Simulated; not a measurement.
# V_Li in LiMgVO4 (Cmcm), charge 0

How does the lattice of LiMgVO4 (Cmcm) respond to V_Li at charge 0, and which states lie at the filling edge? The model is a cell of 56 host atoms with 1 Li taken out.

Main program and level: unnamed code; plane-wave PAW DFT, PBEsol; relaxation and single points of a defect supercell.

### 1. The starting structure

The cell holds 55 atoms: 7 Li, 8 Mg, 8 V and 32 O. Its edges and angles: a = 10.594 Å, b = 8.385 Å, c = 10.248 Å, α = 68.5°, β = 47.4°, γ = 64.1°. It derives from LiMgVO4 (space group Cmcm). Nearest the centre at fractional (0.544, 0.706, 0.294): O24 at 1.93 Å, O54 at 1.93 Å, O51 at 2.08 Å, O30 at 2.08 Å, V22 at 2.64 Å, O50 at 3.08 Å, O28 at 3.08 Å, V18 at 3.12 Å.

Screening for the image-charge correction: ε∞ = (3.63, 3.69, 3.60), ε0 = (12.15, 8.58, 7.38), from a response run on this crystal (DFPT, PBEsol) at that run's own cell.

The cell's shortest repeat is 8.4 Å.

Spin is on, and the cell's moment is fixed at 1 μB.

### 2. Geometry, PBEsol

Random displacements of about 0.05 Å break the site symmetry at the start, so that the relaxation can reach a distorted minimum if there is one. Forces are taken at one point at (¼, ¼, ¼). The electron count is odd, so at least one spin is unpaired; this run locks the moment at 1 μB.

q0_M1.relax/input.yaml

```yaml
crystal:
  lattice:
    - [0.0, 8.5717248, 6.22503206]
    - [5.61714234, 0.0, 6.22503206]
    - [5.61714234, 8.5717248, 0.0]
  atoms:
    - { symbol: Li, position: [0.4561773, 0.2938227, 0.2061773] }
    - { symbol: Li, position: [0.4561773, 0.2938227, 0.7061773] }
    - { symbol: Li, position: [0.9561773, 0.7938227, 0.2061773] }
    - { symbol: Li, position: [0.9561773, 0.7938227, 0.7061773] }
    - { symbol: Li, position: [0.0438227, 0.2061773, 0.2938227] }
    - { symbol: Li, position: [0.0438227, 0.2061773, 0.7938227] }
    - { symbol: Li, position: [0.5438227, 0.7061773, 0.7938227] }
    - { symbol: Mg, position: [0.0, 0.5, 0.0] }
    - { symbol: Mg, position: [0.0, 0.5, 0.5] }
    - { symbol: Mg, position: [0.5, 0.0, 0.0] }
    - { symbol: Mg, position: [0.5, 0.0, 0.5] }
    - { symbol: Mg, position: [0.25, 0.75, 0.25] }
    - { symbol: Mg, position: [0.25, 0.75, 0.75] }
    - { symbol: Mg, position: [0.75, 0.25, 0.25] }
    - { symbol: Mg, position: [0.75, 0.25, 0.75] }
    - { symbol: V, position: [0.30234376, 0.44765624, 0.05234376] }
    - { symbol: V, position: [0.30234376, 0.44765624, 0.55234376] }
    - { symbol: V, position: [0.80234376, 0.94765624, 0.05234376] }
    - { symbol: V, position: [0.80234376, 0.94765624, 0.55234376] }
    - { symbol: V, position: [0.19765624, 0.05234376, 0.44765624] }
    - { symbol: V, position: [0.19765624, 0.05234376, 0.94765624] }
    - { symbol: V, position: [0.69765624, 0.55234376, 0.44765624] }
    - { symbol: V, position: [0.69765624, 0.55234376, 0.94765624] }
    - { symbol: O, position: [0.35567399, 0.61446977, 0.38553023] }
    - { symbol: O, position: [0.35567399, 0.61446977, 0.88553023] }
    - { symbol: O, position: [0.85567399, 0.11446977, 0.38553023] }
    - { symbol: O, position: [0.85567399, 0.11446977, 0.88553023] }
    - { symbol: O, position: [0.25754378, 0.99245622, 0.26235582] }
    - { symbol: O, position: [0.25754378, 0.99245622, 0.76235582] }
    - { symbol: O, position: [0.75754378, 0.49245622, 0.26235582] }
    - { symbol: O, position: [0.75754378, 0.49245622, 0.76235582] }
    - { symbol: O, position: [0.24245622, 0.50754378, 0.23764418] }
    - { symbol: O, position: [0.24245622, 0.50754378, 0.73764418] }
    - { symbol: O, position: [0.74245622, 0.00754378, 0.23764418] }
    - { symbol: O, position: [0.74245622, 0.00754378, 0.73764418] }
    - { symbol: O, position: [0.36446977, 0.10567399, 0.39432601] }
    - { symbol: O, position: [0.36446977, 0.10567399, 0.89432601] }
    - { symbol: O, position: [0.86446977, 0.60567399, 0.39432601] }
    - { symbol: O, position: [0.86446977, 0.60567399, 0.89432601] }
    - { symbol: O, position: [0.14432601, 0.88553023, 0.11446977] }
    - { symbol: O, position: [0.14432601, 0.88553023, 0.61446977] }
    - { symbol: O, position: [0.64432601, 0.38553023, 0.11446977] }
    - { symbol: O, position: [0.64432601, 0.38553023, 0.61446977] }
    - { symbol: O, position: [0.48764418, 0.26235582, 0.49245622] }
    - { symbol: O, position: [0.48764418, 0.26235582, 0.99245622] }
    - { symbol: O, position: [0.98764418, 0.76235582, 0.49245622] }
    - { symbol: O, position: [0.98764418, 0.76235582, 0.99245622] }
    - { symbol: O, position: [0.01235582, 0.23764418, 0.00754378] }
    - { symbol: O, position: [0.01235582, 0.23764418, 0.50754378] }
    - { symbol: O, position: [0.51235582, 0.73764418, 0.00754378] }
    - { symbol: O, position: [0.51235582, 0.73764418, 0.50754378] }
    - { symbol: O, position: [0.13553023, 0.39432601, 0.10567399] }
    - { symbol: O, position: [0.13553023, 0.39432601, 0.60567399] }
    - { symbol: O, position: [0.63553023, 0.89432601, 0.10567399] }
    - { symbol: O, position: [0.63553023, 0.89432601, 0.60567399] }
  host:
    repeats: [1, 1, 1]
    atoms:
      - { symbol: Li, position: [0.4561773, 0.2938227, 0.2061773] }
      - { symbol: Li, position: [0.4561773, 0.2938227, 0.7061773] }
      # ... 54 more atoms of the perfect host
basis:
  ecutwfc: 420
  xc_grid: 2
hamiltonian:
  xc: pbesol
kpoints:
  mp_grid: { grid: [1, 1, 1], shift: [0.25, 0.25, 0.25] }
magnetization:
  spin_polarized: true
  initial_magnetization: 1
  spin_locking: { lock_magnetization: hard }
scf:
  occupations: { method: fixed }
  max_iter: 80
output:
  forces: true
  charged_corrections:
    epsilon: [3.63, 3.69, 3.6]
    static_epsilon: [12.15, 8.58, 7.38]
    defect_position: [0.543823, 0.706177, 0.293823]
relax:
  f_tol: 0.02
  max_steps: 80
  random_displacement: { amplitude: 0.05, seed: 5105 }
checkpoint:
  write: "../q0_M1.relax.run"
  compress: false
  write_wavefunctions: true
  write_every: 100000
```

Command:

```sh
> dft run input.yaml --threads 4 --pin off --max-ram 7536MiB --backend cpu --events-out ev --progress --plain --runs-dir out
```

Numbers of over 12 decimals in the logs are rounded to 6 here.

What it wrote:

```text
[... repeated set-up lines and file paths are left out, and long positions are rounded to six places ...]
Engine: dft, aarch64-unknown-linux-gnu
Pseudopotentials: kind: paw
Pseudopotential: Li, paw, valence charge 3, recommended cutoff 420 eV (normal), Li.paw
Pseudopotential: Mg, paw, valence charge 10, recommended cutoff 420 eV (normal), Mg.paw
Pseudopotential: V, paw, valence charge 13, recommended cutoff 420 eV (normal), V.paw
Pseudopotential: O, paw, valence charge 6, recommended cutoff 420 eV (normal), O.paw
Functional definition: PBEsol
  exchange = pbesol_x
  correlation = pbesol_c
Crystal: 55 atoms, lattice volume = 599.453 Å³
Basis set: ecut = 420 eV, 11639 PW (Γ), exchange–correlation on 144×120×144 points (8 copies of the dense FFT grid, shifted against one another)
Bands: 254, of which v1, the nominal top of the filled ones, is band 199 counted from 1 (198 counted from 0)
Symmetry: 1 space group operations
k-points: 1
Non-local potential: Li, projectors of the file, l = 0: 3, l = 1: 2, l = 2: 1
Non-local potential: Mg, projectors of the file, l = 0: 3, l = 1: 2, l = 2: 1
Non-local potential: V, projectors of the file, l = 0: 3, l = 1: 2, l = 2: 3, l = 3: 1
Non-local potential: O, projectors of the file, l = 0: 2, l = 1: 2, l = 2: 1
PAW form: soft (Blöchl's): semilocal exchange-correlation on the pseudo side does not see the compensation charge
PAW frozen core: Mg, regenerated for the run's functional, and the local potential with it (the file was generated under x = pbe(κ = 0.804, μ = 0.219515), c = pbe(β = 0.066725))
PAW frozen core: V, regenerated for the run's functional, and the local potential with it (the file was generated under x = pbe(κ = 0.804, μ = 0.219515), c = pbe(β = 0.066725))
PAW frozen core: O, regenerated for the run's functional, and the local potential with it (the file was generated under x = pbe(κ = 0.804, μ = 0.219515), c = pbe(β = 0.066725))
PAW one-centre angular grid: Li, 110 points (default); XC on 64 Gauss nodes
PAW one-centre angular grid: Mg, 110 points (default); XC on 64 Gauss nodes
PAW one-centre angular grid: V, 590 points (default); XC on 64 Gauss nodes
PAW one-centre angular grid: O, 110 points (default); XC on 64 Gauss nodes
Initial density: superposition of atomic densities (chi_scale 0.1, normalization cell, long waves kept (reshape's long-wave potential 0.17 eV rms))
Starting moments: Σ|m| = 1 μB on 55 of 55 sites
Initial wavefunctions: pseudopotential atomic-orbital guess
Functional: x = pbesol(κ = 0.804, μ = 0.123457), c = pbesol(β = 0.046)
SCF iter   1: F=—  HF=-57812.181371 eV  |F-HF|=—  |Δ(HF+E_count)|=         —  Δρ=5.32e-2 (↑4.70e-2 ↓5.32e-2)  dr2=7.46e1  dr2_m=5.03e-1  M=1.000 μB ∫|m|=1.049 μB  β_m=0.30  ethr=3.10e-3  ⟨swp⟩=4.0  Hψ=1293  notcnv=0  defer=100
preconditioner: auto → Resta (q_TF=auto, 2.547 Å⁻¹)  ε∞=5.8  [insulator: Δε(μ)=0.237 eV  Ē_g=11.080 eV  n_scr=174 (ndim 8)  ℏωp=24.2 eV  f_vac=0.002  ε∞_Penn≈5.8]
spin=Collinear: Resta preconditioning applied to the charge; magnetization (m = ρ↑ − ρ↓) channel mixes plain (no charge-response kernel on spin).
SCF iter   2: F=—  HF=-57804.963967 eV  |F-HF|=—  |Δ(HF+E_count)|=    7.22e0  Δρ=3.10e-2 (↑2.95e-2 ↓3.10e-2)  dr2=1.84e1  dr2_m=1.76e-1  M=1.000 μB ∫|m|=1.078 μB  β_m=0.30  ethr=3.10e-3  ⟨swp⟩=3.0  Hψ=915  notcnv=0  defer=103
SCF iter   3: F=—  HF=-57802.947310 eV  |F-HF|=—  |Δ(HF+E_count)|=    2.02e0  Δρ=2.30e-2 (↑1.79e-2 ↓2.30e-2)  dr2=8.77e0  dr2_m=2.76e-1  M=1.000 μB ∫|m|=1.119 μB  β_m=0.44  ethr=3.10e-3  ⟨swp⟩=2.0  Hψ=734  notcnv=0  defer=102
SCF iter   4: F=—  HF=-57803.231006 eV  |F-HF|=—  |Δ(HF+E_count)|=   2.84e-1  Δρ=2.91e-2 (↑1.59e-2 ↓2.91e-2)  dr2=1.31e1  dr2_m=4.88e-1  M=1.000 μB ∫|m|=1.202 μB  β_m=0.37  ethr=2.21e-3  ⟨swp⟩=3.0  Hψ=644  notcnv=0  defer=103
SCF iter   5: F=—  HF=-57801.939934 eV  |F-HF|=—  |Δ(HF+E_count)|=    1.29e0  Δρ=1.62e-2 (↑5.79e-3 ↓1.62e-2)  dr2=2.88e0  dr2_m=2.55e-1  M=1.000 μB ∫|m|=1.220 μB  β_m=0.41  ethr=2.21e-3  ⟨swp⟩=2.0  Hψ=547  notcnv=0  defer=102
SCF iter   6: F=—  HF=-57801.736898 eV  |F-HF|=—  |Δ(HF+E_count)|=   2.03e-1  Δρ=1.27e-2 (↑3.48e-3 ↓1.27e-2)  dr2=1.52e0  dr2_m=2.00e-1  M=1.000 μB ∫|m|=1.222 μB  β_m=0.50  ethr=7.25e-4  ⟨swp⟩=2.0  Hψ=449  notcnv=0  defer=104
SCF iter   7: F=—  HF=-57801.724230 eV  |F-HF|=—  |Δ(HF+E_count)|=   1.27e-2  Δρ=7.71e-3 (↑2.08e-3 ↓7.71e-3)  dr2=6.17e-1  dr2_m=6.98e-2  M=1.000 μB ∫|m|=1.261 μB  β_m=0.47  ethr=3.82e-4  ⟨swp⟩=2.5  Hψ=536  notcnv=0  defer=105
SCF iter   8: F=—  HF=-57801.713295 eV  |F-HF|=—  |Δ(HF+E_count)|=   1.09e-2  Δρ=3.31e-3 (↑1.27e-3 ↓3.31e-3)  dr2=1.21e-1  dr2_m=1.10e-2  M=1.000 μB ∫|m|=1.257 μB  β_m=0.52  ethr=1.55e-4  ⟨swp⟩=2.5  Hψ=470  notcnv=0  defer=106
SCF iter   9: F=—  HF=-57801.718901 eV  |F-HF|=—  |Δ(HF+E_count)|=   5.61e-3  Δρ=1.86e-3 (↑1.21e-3 ↓1.86e-3)  dr2=5.65e-2  dr2_m=1.71e-3  M=1.000 μB ∫|m|=1.261 μB  β_m=0.44  ethr=3.06e-5  ⟨swp⟩=2.0  Hψ=572  notcnv=0  defer=106
SCF iter  10: F=—  HF=-57801.717521 eV  |F-HF|=—  |Δ(HF+E_count)|=   1.38e-3  Δρ=2.33e-3 (↑3.57e-4 ↓2.33e-3)  dr2=4.91e-2  dr2_m=7.20e-3  M=1.000 μB ∫|m|=1.262 μB  β_m=0.46  ethr=1.42e-5  ⟨swp⟩=2.0  Hψ=589  notcnv=0  defer=107
SCF iter  11: F=—  HF=-57801.718550 eV  |F-HF|=—  |Δ(HF+E_count)|=   1.03e-3  Δρ=2.32e-3 (↑3.84e-4 ↓2.32e-3)  dr2=4.64e-2  dr2_m=6.89e-3  M=1.000 μB ∫|m|=1.277 μB  β_m=0.36  ethr=1.24e-5  ⟨swp⟩=2.0  Hψ=468  notcnv=0  defer=107
SCF iter  12: F=—  HF=-57801.717942 eV  |F-HF|=—  |Δ(HF+E_count)|=   6.08e-4  Δρ=1.35e-3 (↑1.90e-4 ↓1.35e-3)  dr2=1.53e-2  dr2_m=2.37e-3  M=1.000 μB ∫|m|=1.275 μB  β_m=0.46  ethr=1.17e-5  ⟨swp⟩=2.0  Hψ=411  notcnv=0  defer=107
SCF iter  13: F=—  HF=-57801.717992 eV  |F-HF|=—  |Δ(HF+E_count)|=   5.04e-5  Δρ=4.21e-4 (↑1.06e-4 ↓4.21e-4)  dr2=1.83e-3  dr2_m=2.13e-4  M=1.000 μB ∫|m|=1.274 μB  β_m=0.43  ethr=3.85e-6  ⟨swp⟩=1.0  Hψ=408  notcnv=0  defer=100
SCF iter  14: F=—  HF=-57801.718805 eV  |F-HF|=—  |Δ(HF+E_count)|=   8.13e-4  Δρ=2.22e-4 (↑4.51e-5 ↓2.22e-4)  dr2=4.61e-4  dr2_m=6.18e-5  M=1.000 μB ∫|m|=1.274 μB  β_m=0.39  ethr=4.61e-7  ⟨swp⟩=1.0  Hψ=508  notcnv=0  defer=101
SCF iter  15: F=—  HF=-57801.718811 eV  |F-HF|=—  |Δ(HF+E_count)|=   5.69e-6  Δρ=8.57e-5 (↑3.27e-5 ↓8.57e-5)  dr2=7.97e-5  dr2_m=8.46e-6  M=1.000 μB ∫|m|=1.274 μB  β_m=0.41  ethr=1.16e-7  ⟨swp⟩=1.0  Hψ=408  notcnv=0  defer=101
SCF iter  16: F=—  HF=-57801.718819 eV  |F-HF|=—  |Δ(HF+E_count)|=   8.22e-6  Δρ=5.52e-5 (↑2.64e-5 ↓5.52e-5)  dr2=3.59e-5  dr2_m=2.87e-6  M=1.000 μB ∫|m|=1.274 μB  β_m=0.40  ethr=2.01e-8  ⟨swp⟩=2.0  Hψ=599  notcnv=0  defer=101
[...]
greatest PAW one-centre occupation: 1.000 electrons in one spin orbital (limit 2), on the Mg atom at site 12 (counted from 0), in its partial waves of l = 0
relax step   1: F+E_penalty+E_count = -57801.71882282 eV  Δ(F+E_penalty+E_count) = +0.000e0 eV  max|allowed force component| = 3.056e0 eV/Å  Δτ_max = 0.0000 Å  (18 SCF iters, dr2 threshold 1.00e-5 eV, accepted)
[... the SCF cycles and remarks between the steps are left out from here to the last step ...]
relax step   2: F+E_penalty+E_count = -57802.82469382 eV  Δ(F+E_penalty+E_count) = -1.106e0 eV  max|allowed force component| = 1.484e0 eV/Å  Δτ_max = 0.0815 Å  (13 SCF iters, dr2 threshold 1.00e-4 eV, accepted)
relax step   3: F+E_penalty+E_count = -57803.02773697 eV  Δ(F+E_penalty+E_count) = -2.030e-1 eV  max|allowed force component| = 9.319e-1 eV/Å  Δτ_max = 0.1266 Å  (14 SCF iters, dr2 threshold 1.00e-4 eV, accepted)
relax step   4: F+E_penalty+E_count = -57803.18065687 eV  Δ(F+E_penalty+E_count) = -1.529e-1 eV  max|allowed force component| = 5.594e-1 eV/Å  Δτ_max = 0.1795 Å  (13 SCF iters, dr2 threshold 1.00e-4 eV, accepted)
relax step   5: F+E_penalty+E_count = -57803.22734701 eV  Δ(F+E_penalty+E_count) = -4.669e-2 eV  max|allowed force component| = 2.160e-1 eV/Å  Δτ_max = 0.1306 Å  (11 SCF iters, dr2 threshold 1.00e-4 eV, accepted)
relax step   6: F+E_penalty+E_count = -57803.23151306 eV  Δ(F+E_penalty+E_count) = -4.166e-3 eV  max|allowed force component| = 8.044e-2 eV/Å  Δτ_max = 0.0116 Å  (10 SCF iters, dr2 threshold 6.96e-6 eV, accepted)
relax step   7: F+E_penalty+E_count = -57803.23151712 eV  Δ(F+E_penalty+E_count) = -4.061e-6 eV  max|allowed force component| = 8.471e-2 eV/Å  Δτ_max = 0.0082 Å  (10 SCF iters, dr2 threshold 8.97e-7 eV, accepted)
relax step   8: F+E_penalty+E_count = -57803.23240139 eV  Δ(F+E_penalty+E_count) = -8.843e-4 eV  max|allowed force component| = 5.626e-3 eV/Å  Δτ_max = 0.0070 Å  (10 SCF iters, dr2 threshold 9.95e-7 eV, accepted)
iter 1 solved again at ethr=1.10e-11 eV; its pass at ethr=3.10e-3 eV (dr2=4.35e-8 eV) is discarded
SCF iter   1: F=—  HF=-57803.232401 eV  |F-HF|=—  |Δ(HF+E_count)|=         —  Δρ=1.52e-6 (↑1.30e-6 ↓1.52e-6)  dr2=4.35e-8  dr2_m=1.31e-9  M=1.000 μB ∫|m|=1.282 μB  β_m=0.30  ethr=1.10e-11  ⟨swp⟩=1.0  Hψ=1190  notcnv=0  defer=91
iter 2 did not close the SCF: its close was put off for a magnetic moment that had not settled (scf_convergence_deferred on its scf_iter line)
SCF iter   2: F=-57803.232401 eV  HF=-57803.232401 eV  |F-HF|=4.95e-9  |Δ(HF+E_count)|=   3.13e-9  Δρ=1.07e-6 (↑8.55e-7 ↓1.07e-6)  dr2=1.83e-8  dr2_m=8.88e-10  M=1.000 μB ∫|m|=1.282 μB  β_m=0.35  ethr=1.10e-11  ⟨swp⟩=2.0  Hψ=909  notcnv=0
iter 3 did not close the SCF: its close was put off for a magnetic moment that had not settled (scf_convergence_deferred on its scf_iter line)
SCF iter   3: F=-57803.232401 eV  HF=-57803.232401 eV  |F-HF|=7.28e-10  |Δ(HF+E_count)|=   3.81e-9  Δρ=9.32e-7 (↑6.48e-7 ↓9.32e-7)  dr2=1.44e-8  dr2_m=7.41e-10  M=1.000 μB ∫|m|=1.282 μB  β_m=0.51  ethr=4.62e-12  ⟨swp⟩=1.0  Hψ=987  notcnv=0
iter 4 did not close the SCF: its close was put off for a magnetic moment that had not settled (scf_convergence_deferred on its scf_iter line)
SCF iter   4: F=-57803.232401 eV  HF=-57803.232401 eV  |F-HF|=3.09e-8  |Δ(HF+E_count)|=   6.78e-9  Δρ=1.92e-6 (↑5.38e-7 ↓1.92e-6)  dr2=3.93e-8  dr2_m=3.94e-9  M=1.000 μB ∫|m|=1.282 μB  β_m=0.39  ethr=3.62e-12  ⟨swp⟩=1.0  Hψ=1130  notcnv=0  recentre
SCF iter   5: F=-57803.232401 eV  HF=-57803.232401 eV  |F-HF|=5.46e-10  |Δ(HF+E_count)|=  3.86e-10  Δρ=2.72e-7 (↑1.85e-7 ↓2.72e-7)  dr2=1.17e-9  dr2_m=4.81e-11  M=1.000 μB ∫|m|=1.282 μB  ethr=3.62e-12  ⟨swp⟩=1.0  Hψ=1127  notcnv=0
SCF 9 converged in 5 iterations: F = -57803.232401 eV  dr2 = 1.17e-9
relax step   9: F+E_penalty+E_count = -57803.23240141 eV  Δ(F+E_penalty+E_count) = -2.066e-8 eV  max|allowed force component| = 5.670e-3 eV/Å  Δτ_max = 0.0000 Å  (5 SCF iters, accepted)
NSCF: frozen V_eff on 1 k-points
the band table was solved once a step of the walk had ended and its energy, with any forces and stress, was formed, with the checks that follow a solve (2103 applications of the Hamiltonian). They found nothing against the state; [...]
SCF converged after 5 iterations
Magnetization: 1.0000 μB (199.0000 up, 198.0000 down)
Absolute magnetization: 1.2833 μB (∫|ρ↑−ρ↓|, with the PAW one-centre terms)
Spin contamination: 0.0028 ħ² per cell (⟨S²⟩ above its minimum at these occupations)
Per-site moments (μB) at R_I (Å): [(-0.000118669, 0.789736), (-0.000267043, 0.793581), (-0.000279899, 0.794872), [... 52 left out ...]
Free energy (F): -57803.232401 eV
Harris-Foulkes:  -57803.232401 eV  (|F-HF|=5.46e-10)
Internal energy: -57803.232401 eV  (E = F + TS)
E sigma→0 (E₀):  -57803.232401 eV
Fermi energy:    4.999294 (↑ 4.934724, ↓ 4.999294) eV
--- Per-component energies (eV) ---
  E_band       = -5828.568636
  E_kinetic    = 9063.219157
  E_local      = -36441.680169  (includes V_loc(G=0)·N_el)
  E_nonlocal   = 1686.914132
  E_hartree    = 13777.133970
  E_xc         = -3676.989756
  E_vxc        = -4711.865328  (∫ρ·V_xc dr)
  E_paw        = -15930.011390  (= ΣΔE_a)
  E_vpaw       = -2979.505159  (= ΣTr[D̂ρ^β])
  E_aug_tail   = 0.080982  (compensation charges beyond the density's cutoff)
  E_ewald      = -26284.696872
  E_core_change = 2.797544  (= ΣΔE_core)
  E_smearing   = -0.000000  (= −TS)
  E_closure    = 0.000000  (closes the sum)
  Σ components = -57803.232401   (vs F -57803.232401, Δ=0.00e0)
--- Forces (eV/Å), atoms counted from 1 ---
  atom   1  Li    -0.00043283     0.00068301    -0.00171819
  atom   2  Li     0.00042584    -0.00138354    -0.00562155
  [... 14 atoms left out ...]
  atom  17  V     -0.00055427     0.00379894     0.00058646
  atom  18  V      0.00064912    -0.00024636     0.00351204
  [... 3 atoms left out ...]
  atom  22  V      0.00169779     0.00046309     0.00046626
  [... 1 atom left out ...]
  atom  24  O      0.00092315    -0.00088090    -0.00039070
  [... 3 atoms left out ...]
  atom  28  O     -0.00260144     0.00052228    -0.00013054
  [... 1 atom left out ...]
  atom  30  O     -0.00086903    -0.00063035     0.00098243
  [... 5 atoms left out ...]
  atom  36  O     -0.00136726     0.00301721    -0.00001010
  [... 13 atoms left out ...]
  atom  50  O      0.00222608    -0.00002571     0.00126816
  atom  51  O     -0.00084353    -0.00036749     0.00213136
  [... 2 atoms left out ...]
  atom  54  O     -0.00353820     0.00138817     0.00439405
  [... 1 atom left out ...]
  max |Σ_I F_I| component: 1.24e-5 eV/Å
--- Band table (eV) ---
  k-point 0 ↑: bands = ["-66.9050", "-66.8856", "-66.8700", "-66.8430", [... 246 left out ...] "14.9230", "15.0009", "15.2479", "15.4676"]
  k-point 0 ↓: bands = ["-66.9053", "-66.8858", "-66.8703", "-66.8431", [... 246 left out ...] "14.9432", "15.0174", "15.2592", "15.4829"]
--- Relaxed structure (9 steps of the walk, 9 accepted, 0 SCFs on fresh bases) ---
  F+E_penalty+E_count = -57803.23240141 eV   max|allowed force component| = 5.670e-3 eV/Å
  atoms:
    - { symbol: Li, position: [0.456234, 0.292421, 0.206485] }
    - { symbol: Li, position: [0.455722, 0.294462, 0.705729] }
    [... 14 atoms left out ...]
    - { symbol: V, position: [0.301680, 0.447432, 0.552609] }
    - { symbol: V, position: [0.803481, 0.949563, 0.050851] }
    [... 3 atoms left out ...]
    - { symbol: V, position: [0.695425, 0.554262, 0.446654] }
    [... 1 atom left out ...]
    - { symbol: O, position: [0.348955, 0.612700, 0.387888] }
    [... 3 atoms left out ...]
    - { symbol: O, position: [0.255151, 0.995791, 0.260814] }
    [... 1 atom left out ...]
    - { symbol: O, position: [0.770327, 0.480109, 0.262137] }
    [... 5 atoms left out ...]
    - { symbol: O, position: [0.364385, 0.106023, 0.393482] }
    [... 13 atoms left out ...]
    - { symbol: O, position: [0.511424, 0.739415, 0.005317] }
    - { symbol: O, position: [0.512499, 0.738204, 0.518082] }
    [... 2 atoms left out ...]
    - { symbol: O, position: [0.639599, 0.903885, 0.097179] }
    [... 1 atom left out ...]
```

Wall time 3.1 min (4 threads of Arm Neoverse V1, shared host); peak memory 1.9 GiB; 12 min of CPU time.

Step by step:

| step | energy less that of the first step (eV) | largest force component (eV/Å) |
| --- | --- | --- |
| 1 | 0.0000 | 3.0558 |
| 2 | -1.1059 | 1.4839 |
| 3 | -1.3089 | 0.9319 |
| 4 | -1.4618 | 0.5594 |
| 5 | -1.5085 | 0.2160 |
| 6 | -1.5127 | 0.0804 |
| 7 | -1.5127 | 0.0847 |
| 8 | -1.5136 | 0.0056 |
| 9 | -1.5136 | 0.0057 |

The atoms that moved most (Å, from the sites as typed, ahead of the random displacement, the mean shift of all atoms taken out):

| atom | dx | dy | dz | length |
| --- | --- | --- | --- | --- |
| O30 | -0.072 | 0.106 | -0.001 | 0.128 |
| O51 | 0.061 | 0.089 | 0.001 | 0.108 |
| O54 | 0.005 | -0.040 | 0.081 | 0.091 |
| O24 | 0.002 | -0.040 | -0.056 | 0.069 |
| Li5 | 0.055 | -0.018 | 0.009 | 0.059 |
| O27 | 0.010 | 0.004 | 0.051 | 0.052 |
| Li7 | -0.045 | -0.015 | 0.009 | 0.048 |
| O28 | 0.009 | -0.036 | 0.003 | 0.037 |

The largest force component ends at 0.0057 eV/Å, within the tolerance of 0.02 eV/Å. The energy fell by 1.51 eV, counted from the randomly displaced start.

The atoms nearest to the centre after the run:

| atom | distance (Å) |
| --- | --- |
| O24 | 1.992 |
| O54 | 2.021 |
| O51 | 2.193 |
| O30 | 2.210 |
| V22 | 2.610 |
| O50 | 3.102 |
| O28 | 3.111 |
| V17 | 3.121 |
| V18 | 3.135 |

[end of part 1 of 2]

[Logs are printed without paths, hosts, clocks, repeated set-up lines and the standing remarks that a program may print on its own settings, such as how far it seeks lower states.]

[Hosts, paths, dates, database ids (printed as entryN), source tags and the programs' standing remarks are cut or masked in the printed files.]

[A defect's name tells the site on which it was built; relaxed atoms can leave that site.]

[For some hosts the program warned that the k-mesh of the response run may be too coarse for force constants and the static dielectric constant; such warnings are not shown here.]
